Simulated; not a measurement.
# Charge state 0 of Bi_Na in Na3BrO (Pm-3m), part 2 of 2

One charge state (0) of a substitutional impurity in Na3BrO (Pm-3m), run in a cell of 60 host atoms with 1 Na taken out and 1 Bi put in.

Plane-wave PAW DFT, PBEsol; relaxation and single points of a defect supercell.

So far: Starting point; Geometry, PBEsol.

## (3) Single point

Level of this step: plane-wave PAW DFT, PBEsol; single point of a neutral defect supercell on the structure relaxed with PBEsol.

Defect states can disperse in a cell of this size, so the energy is taken again at a 2×2×2 shifted mesh, on the relaxed structure. This run also reports how far each state near the gap is spread, and the spin density at the nuclei.

The sampling is now a 2×2×2 shifted mesh.

The input, q0_M2.point/input.yaml:

```yaml
crystal:
  checkpoint: "../q0_M2.relax.run"
  host: checkpoint
basis:
  ecutwfc: 420
  xc_grid: 2
hamiltonian:
  xc: pbesol
kpoints:
  mp_grid: { grid: [2, 2, 2], shift: [0.5, 0.5, 0.5] }
magnetization:
  spin_polarized: true
  initial_magnetization: 2
  spin_locking: { lock_magnetization: hard }
scf:
  occupations: { method: fermi_dirac, width: 0.01 }
  max_iter: 100
output:
  forces: true
  eigenvalues: true
  charged_corrections:
    epsilon: 3.26
    static_epsilon: 9.4
    defect_position: [0.666667, 0.416667, 0.5]
  eigenstates: { localisation: true }
  populations: true
  efg: {}
  band_densities: [{ bands: [v1, v1] }, { bands: [c1, c1] }]
  write_density: true
  write_potential: true
  volumetric_format: npy
checkpoint:
  read: "../q0_M2.relax.run"
  write: "../q0_M2.point.run"
  compress: false
  write_wavefunctions: false
  write_every: 100000
```

The run is started by

```bash
$ dft run input.yaml --threads 4 --pin off --max-ram 7536MiB --backend cpu --events-out ev --progress --plain --runs-dir out
```

Numbers of over 12 decimals in the logs are rounded to 6 here.

The program printed:

```text
[...]
crystal.checkpoint: the structure is that of <dir>, a `relax` run, at its step 5: its result, under pbesol at a charge of 0 e; 60 atoms read, 0 with a starting moment; crystal.structure_sha256 for this input is
Bi: output.efg is read without spin–orbit coupling, which moves field gradients at and beside such atoms by some per cent and up to a factor of two; PAW files take it under magnetization.noncollinear and magnetization.spin_orbit
[...]
Crystal: 60 atoms, lattice volume = 1124.429 Å³
Basis set: ecut = 420 eV, 22007 PW (Γ), exchange–correlation on 144×180×128 points (8 copies of the dense FFT grid, shifted against one another)
Bands: 304, of which v1, the nominal top of the filled ones, is band 243 counted from 1 (242 counted from 0)
Symmetry: 1 space group operations
[...]
k-points: 4 of 8 (time reversal used)
[...]
Stability of the state it starts from, as read at its close in the collinear treatment: not read negative (Ritz values of 1 − χ₀K, real part plus size of imaginary part, from 1.1 to 1.5, by its mixing steps under no symmetry); [...]
Starting moments: Σ|m| = 2 μB on 60 of 60 sites; this step starts from the density that it was given
[...]
iter 1 solved again at ethr=2.48e-7 eV; its pass at ethr=3.10e-3 eV (dr2=1.21e-3 eV) is discarded
[...]
SCF iter   7: F=-103514.866111 eV  HF=-103514.866111 eV  |F-HF|=2.92e-8  |Δ(HF+E_count)|=   9.37e-9  Δρ=9.12e-7 (↑8.18e-7 ↓9.12e-7)  dr2=3.30e-8  dr2_m=1.49e-10  M=2.000 μB ∫|m|=2.054 μB  ethr=4.46e-12  ⟨swp⟩=8.0  Hψ=11846  notcnv=0
SCF 1 converged in 7 iterations: F = -103514.866111 eV  dr2 = 3.30e-8
[...]
SCF converged after 7 iterations
[...]
Magnetization: 2.0000 μB (244.0000 up, 242.0000 down)
Absolute magnetization: 2.0654 μB (∫|ρ↑−ρ↓|, with the PAW one-centre terms)
[...]
Per-site moments (μB) at R_I (Å): [(9.507821710261582e-5, 0.935941), (9.677094504739562e-5, 0.934621), (0.00115902, 0.917318), [... 57 left out ...]
Free energy (F): -103514.866111 eV
[...]
Internal energy: -103514.866111 eV  (E = F + TS)
E sigma→0 (E₀):  -103514.866111 eV
Fermi energy:    5.349818 (↑ 5.716767, ↓ 4.778911) eV
[...]
--- Forces (eV/Å), atoms counted from 1 ---
  atom   1  Na    -0.00087301     0.00020723     0.00110471
  atom   2  Na     0.00013997    -0.00025980     0.00118440
  atom   3  Na     0.00225702     0.00048248    -0.00011474
  [... 1 atom left out ...]
  atom   5  Na    -0.00123383    -0.00097501    -0.00121322
  [... 9 atoms left out ...]
  atom  15  O     -0.00128966    -0.01318555     0.00501083
  [... 2 atoms left out ...]
  atom  18  Na     0.00102802     0.00093749     0.00062771
  [... 1 atom left out ...]
  atom  20  Na    -0.00160135    -0.00114003    -0.00001855
  [... 3 atoms left out ...]
  atom  24  Bi     0.00136362     0.00087485     0.00045662
  [... 5 atoms left out ...]
  atom  30  O      0.00128180     0.01260808    -0.00521825
  [... 1 atom left out ...]
  atom  32  Na    -0.00186387    -0.00050223    -0.00243048
  [... 3 atoms left out ...]
  atom  36  Na     0.00096371     0.00206705     0.00016066
  [... 14 atoms left out ...]
  atom  51  Na     0.00145405     0.00066788     0.00147439
  [... 9 atoms left out ...]
  max |Σ_I F_I| component: 1.09e-4 eV/Å
--- PAW observables at the nuclei: V_zz in 10²¹ V/m², potentials from the cell's mean, atoms counted from 1 ---
  [... 4 lines on atoms farther from the defect left out ...]
  atom   3  Na V_zz =    -3.851139   η = 0.0457   by run symmetry: allowed
            electrostatic potential = -976.725515 V   contact ρ = 5876.864799 e/Å³   contact ρ_s (e/Å³): all electrons -0.018476, valence -0.017444
  [... 2 lines on atoms farther from the defect left out ...]
  atom   5  Na V_zz =    -3.725927   η = 0.0532   by run symmetry: allowed
[...]
atom  15  O  V_zz =    +2.404431   η = 0.0404   by run symmetry: allowed
[...]
atom  18  Na V_zz =    -3.849662   η = 0.0461   by run symmetry: allowed
[...]
atom  20  Na V_zz =    -3.759801   η = 0.0513   by run symmetry: allowed
[...]
atom  24  Bi V_zz =   +69.370559   η = 0.0255   by run symmetry: allowed
[...]
atom  30  O  V_zz =    +2.403484   η = 0.0404   by run symmetry: allowed
[...]
atom  32  Na V_zz =    -3.849648   η = 0.0462   by run symmetry: allowed
[...]
atom  36  Na V_zz =    -3.759682   η = 0.0512   by run symmetry: allowed
[...]
atom  51  Na V_zz =    -3.724017   η = 0.0530   by run symmetry: allowed
[...]
--- Band table (eV; the first three rows and the last of 8) ---
[...]
[... further k-points left out ...]
--- Löwdin populations: 60 sites ---
  site symbol       q [e]    m [muB]
     0     Na      8.3384     0.0004
     1     Na      8.3387     0.0004
     2     Na      8.3264    -0.0002
  [... 1 atom left out ...]
     4     Na      8.3271    -0.0002
  [... 9 atoms left out ...]
    14      O      7.1131     0.1303
  [... 2 atoms left out ...]
    17     Na      8.3264    -0.0002
  [... 1 atom left out ...]
    19     Na      8.3269    -0.0003
  [... 3 atoms left out ...]
    23     Bi     14.7816     1.4303
  [... 5 atoms left out ...]
    29      O      7.1131     0.1303
  [... 1 atom left out ...]
    31     Na      8.3264    -0.0002
  [... 3 atoms left out ...]
    35     Na      8.3269    -0.0003
  [... 14 atoms left out ...]
    50     Na      8.3271    -0.0002
  [... 9 atoms left out ...]
  spilling = 0.004410 (of n_electrons = 486.000000)
--- Band densities, each state counted as filled ---
  window                                       electrons  max residual (eV)  cut levels
  bands: [v1, v1]                    1.000000 + 1.000000             3.3e-4           0
  bands: [c1, c1]                    1.000000 + 1.000000             1.8e-4           0
```

Wall time 4.2 min (4 threads of Arm Neoverse V1, shared host); peak memory 6.3 GiB; 16 min of CPU time.

Under PBEsol at a 2×2×2 shifted mesh the largest force component on this structure is 0.01 eV/Å.

States next to the filling edge at the first k-point, on the run's own zero (eigenstates.tsv). The participation number counts the atoms that a state is spread over, of 60; bands count from 0.

| spin | band | energy (eV) | occupation | participation | largest share on | share |
| --- | --- | --- | --- | --- | --- | --- |
| down | 236 | 3.702 | 1.00 | 12.2 | O13 | 0.15 |
| down | 237 | 3.716 | 1.00 | 7.3 | O45 | 0.25 |
| down | 238 | 3.733 | 1.00 | 12.0 | O28 | 0.12 |
| down | 239 | 3.741 | 1.00 | 9.0 | O45 | 0.22 |
| down | 240 | 3.765 | 1.00 | 10.7 | O45 | 0.19 |
| down | 241 | 3.803 | 1.00 | 5.0 | O45 | 0.31 |
| down | 242 | 5.775 | 0.00 | 4.1 | Bi24 | 0.47 |
| down | 243 | 5.785 | 0.00 | 3.8 | Bi24 | 0.49 |
| down | 244 | 6.728 | 0.00 | 55.0 | Bi24 | 0.04 |
| down | 245 | 7.205 | 0.00 | 52.5 | Bi24 | 0.04 |
| down | 246 | 7.555 | 0.00 | 42.9 | Bi24 | 0.07 |
| up | 238 | 3.722 | 1.00 | 12.3 | O59 | 0.12 |
| up | 239 | 3.731 | 1.00 | 7.2 | O45 | 0.25 |
| up | 240 | 3.755 | 1.00 | 12.8 | O45 | 0.15 |
| up | 241 | 3.792 | 1.00 | 5.5 | O45 | 0.29 |
| up | 242 | 4.937 | 1.00 | 4.0 | Bi24 | 0.47 |
| up | 243 | 4.942 | 1.00 | 4.0 | Bi24 | 0.47 |
| up | 244 | 6.677 | 0.00 | 54.4 | Bi24 | 0.03 |
| up | 245 | 7.122 | 0.00 | 41.9 | Bi24 | 0.08 |
| up | 246 | 7.438 | 0.00 | 37.5 | Bi24 | 0.08 |
| up | 247 | 7.734 | 0.00 | 50.1 | Bi24 | 0.04 |
| up | 248 | 8.032 | 0.00 | 50.5 | Na23 | 0.04 |

Under PBEsol at the first k-point of a 2×2×2 shifted mesh, the highest filled state is spin up, spread over 4 of 60 atoms, and the lowest empty one, 0.83 eV above it, is spin down, spread over 4 of 60 atoms.

Valence electrons by atom (Löwdin), nearest atoms first, with the excess over far atoms of the same element, which can also hold differences between inequivalent host sites (the log counts sites from 0):

| atom | distance from the centre (Å) | electrons | excess |
| --- | --- | --- | --- |
| Bi24 | 0.01 | 14.782 | - |
| O15 | 2.33 | 7.113 | -0.158 |
| O30 | 2.33 | 7.113 | -0.158 |
| Na5 | 3.25 | 8.327 | -0.011 |
| Na3 | 3.25 | 8.326 | -0.012 |
| Na36 | 3.26 | 8.327 | -0.012 |
| Na32 | 3.26 | 8.326 | -0.012 |
| Na51 | 3.26 | 8.327 | -0.011 |

The largest moments in the atoms' spheres: Bi24 0.24, O15 0.12, O30 0.12, Br26 0.05, Br55 0.05, Br27 0.05 μB.

Contact couplings A = (2/3) μ0 ge μB gN μN ρs / (2S h), for each element's most abundant magnetic isotope:

| atom | isotope | distance from the centre (Å) | contact spin density (e/Å³) | A (MHz) |
| --- | --- | --- | --- | --- |
| Bi24 | 209Bi | 0.01 | -14.9 | -809.3 |
| Br27 | 79Br | 3.51 | 1.86 | 155.0 |
| Br57 | 79Br | 3.51 | 1.86 | 154.8 |
| Br55 | 79Br | 3.51 | 1.86 | 154.6 |
| Br26 | 79Br | 3.51 | 1.86 | 154.6 |
| Na54 | 23Na | 6.42 | 0.0576 | 5.0 |
| Br56 | 79Br | 7.17 | 0.0515 | 4.3 |
| Br25 | 79Br | 7.18 | 0.0514 | 4.3 |
| Na9 | 23Na | 4.54 | -0.0449 | -3.9 |
| Na22 | 23Na | 4.50 | 0.0281 | 2.5 |

Spin density in the bc plane at fractional x = 0.667, through the centre, with atoms of Na and Br and O and Bi within 0.45 Å of it.

Ten even steps from '0' (-0.01 e/Å³) to '9' (0.16 e/Å³), each cell a mean:
```
000000000000000000000000000000000000
000000000000000000000000000000000000
000000000000000000000000000000000000
000000000000000000000000000000000000
000000000000023131000000000000000000
000000000000039971000000000000000100
000000000000013120000000000000000100
000000000000000000000000000000000000
000000000001100001110000000000000000
000000000012320012221000000000000000
001100110024521114531001100100000000
001110110025622214641002101110000000
001100110024621114631002101110000000
000000100013421013421001100000000000
000000000011110011110000000000000000
000000000000000000000000000000000000
000000000000000000000000000000000000
000000000000037661000000000000001100
000000000000036551000000000000000000
000000000000010010000000000000000000
000000000000000000000000000000000000
000000000000000000000000000000000000
000000000000000000000000000000000000
000000000000000000000000000000000000
```
Columns run along b (12.8 Å), rows up along c (9.1 Å). Atoms in or near the plane, at fractional coordinates: Na at (0.42, 0.00), Br at (0.17, 0.00), O at (0.42, 0.24), Bi at (0.42, 0.50), Br at (0.14, 0.50), O at (0.42, 0.76), Na at (0.92, 0.00), Br at (0.66, 0.00), O at (0.92, 0.25), Na at (0.92, 0.50), Br at (0.69, 0.50), O at (0.92, 0.75).

Valence density in the bc plane at fractional x = 0.667, through the centre, with atoms of Na and Br and O and Bi within 0.45 Å of it. It is the smooth field of the valence electrons, not physical close to the nuclei.

Values in e/Å³, 13 rows by 16 columns, each cell a mean:
```
 0  0  1  1  0  0  5  2  0  1  1  1  0  0  5  2
 0  0  0  0  0  0  0  0  0  0  0  0  0  0  0  0
 0  0  0  0  0  0  3  2  0  0  0  0  0  0  3  2
 0  0  0  0  0  0  4  2  0  0  0  0  0  0  4  2
 0  0  0  0  0  0  1  0  0  0  0  0  0  0  0  0
 0  1  1  1  0  0  3  2  0  0  1  1  0  0  3  1
 0  1  1  1  0  1  6  4  0  0  1  1  1  0 11  4
 0  0  1  0  0  0  2  1  0  0  1  1  0  0  1  0
 0  0  0  0  0  0  1  1  0  0  0  0  0  0  1  0
 0  0  0  0  0  0  5  2  0  0  0  0  0  0  5  2
 0  0  0  0  0  0  2  1  0  0  0  0  0  0  2  1
 0  0  1  1  0  0  0  0  0  0  1  0  0  0  0  0
 0  0  1  1  0  0  9  4  0  1  1  1  0  0  9  4
```
Columns run along b (12.8 Å), rows up along c (9.1 Å). Atoms in or near the plane, at fractional coordinates: Na at (0.42, 0.00), Br at (0.17, 0.00), O at (0.42, 0.24), Bi at (0.42, 0.50), Br at (0.14, 0.50), O at (0.42, 0.76), Na at (0.92, 0.00), Br at (0.66, 0.00), O at (0.92, 0.25), Na at (0.92, 0.50), Br at (0.69, 0.50), O at (0.92, 0.75).

Electrostatic potential energy in the bc plane at fractional x = 0.667, through the centre, with atoms of Na and Br and O and Bi within 0.45 Å of it. With pseudopotentials it is smooth inside the atoms' cores, unlike the true potential.

Ten even steps from '0' (-71 eV) to '9' (9 eV), each cell a mean:
```
999950005999973158999730027999973158
999985358999987789999974469999997789
999999899999999999999998899999999999
999999999999999899999999999999999999
999999999999985479999999999999996579
999999999999973259999999999999974259
999999999999985469999999999999985469
999999999999998899999999999999998899
999999999999998899999999999999999999
999876799999976568999998768999999899
999620269999840026899985113899985468
998400048999720004899972001699961038
998500159999730005899983002799973158
999853589999863247999997436899997789
999998999999988789999999889999999999
999999999999999999999999999999999999
999999999999996679999999999999996679
999999999999974259999999999999974359
999999999999984359999999999999984369
999999999999997789999999999999998789
999999999999999999999999999999999999
999997678999998899999987689999999899
999962026999985468999841148999985468
999840004899961038999720017999961038
```
Columns run along b (12.8 Å; values clipped at the 3rd and 97th percentile), rows up along c (9.1 Å). Atoms in or near the plane, at fractional coordinates: Na at (0.42, 0.00), Br at (0.17, 0.00), O at (0.42, 0.24), Bi at (0.42, 0.50), Br at (0.14, 0.50), O at (0.42, 0.76), Na at (0.92, 0.00), Br at (0.66, 0.00), O at (0.92, 0.25), Na at (0.92, 0.50), Br at (0.69, 0.50), O at (0.92, 0.75).

From the caveats of place-levels on the PBEsol run of this state at a 2×2×2 shifted mesh, each cut to its opening words:

- charge 0 (2 μB): its alignment with the host at atomic sites is doubtful: the mean over the far sites moves by -0.0630 eV from their farther parts to their nearer, more than [...]
- charge 0 (2 μB): its displacements don't fall off away from the defect: farther atoms stand 0.036 Å off the host's places

## (4) Results

- charge: 0
- total moment: 2.00 μB, locked in the input
- energy gained in the first finished relaxation of this state as set up: 0.82 eV, from the randomly displaced start
- largest displacement from the ideal sites: 0.30 Å
- neighbours of Bi24: O 2.33, O 2.33, Na 3.25, Na 3.26, Na 3.26, Na 3.26, Na 3.26, Na 3.26, Na 3.26, Na 3.26 Å
- move of Bi24 off its site: 0.00 Å
- highest filled state at the first k-point: spin up, spread over 4 of 60 atoms
- lowest empty state at the first k-point: 0.83 eV above it, spin down, spread over 4 of 60 atoms
- largest contact hyperfine coupling: -809 MHz (209Bi, Bi24)

What this shows: At charge 0 the cell relaxes by 0.82 eV from its start (a figure that depends in part on that start) in its first finished relaxation; after the last one (PBEsol) atoms stand up to 0.30 Å from the ideal sites; at the first k-point the highest filled state is spread over 4 of 60 atoms and the lowest empty one lies 0.83 eV above it. place-levels (PBEsol) holds charge 0 at 2 μB (lowest) and 0 μB (0.20 eV over the lowest), and puts (+1/0) at 1.11 eV above the valence top, with a gap of 1.94 eV. The energy fell by 0.822 eV from the randomly displaced start; against the sites as typed, Br55 ends farthest off, by 0.30 Å, once the mean shift is taken out. What this leaves open: PBEsol makes the gap too small and tends to spread out bound carriers; spin–orbit coupling, which can matter with heavy atoms, is left out.

[Logs are printed without paths, hosts, clocks, repeated set-up lines and the standing remarks that a program may print on its own settings, such as how far it seeks lower states.]

[Hosts, paths, dates, database ids (printed as entryN), source tags and the programs' standing remarks are cut or masked in the printed files.]

[A defect's name tells the site on which it was built; relaxed atoms can leave that site.]

[For some hosts the program warned that the k-mesh of the response run may be too coarse for force constants and the static dielectric constant; such warnings are not shown here.]
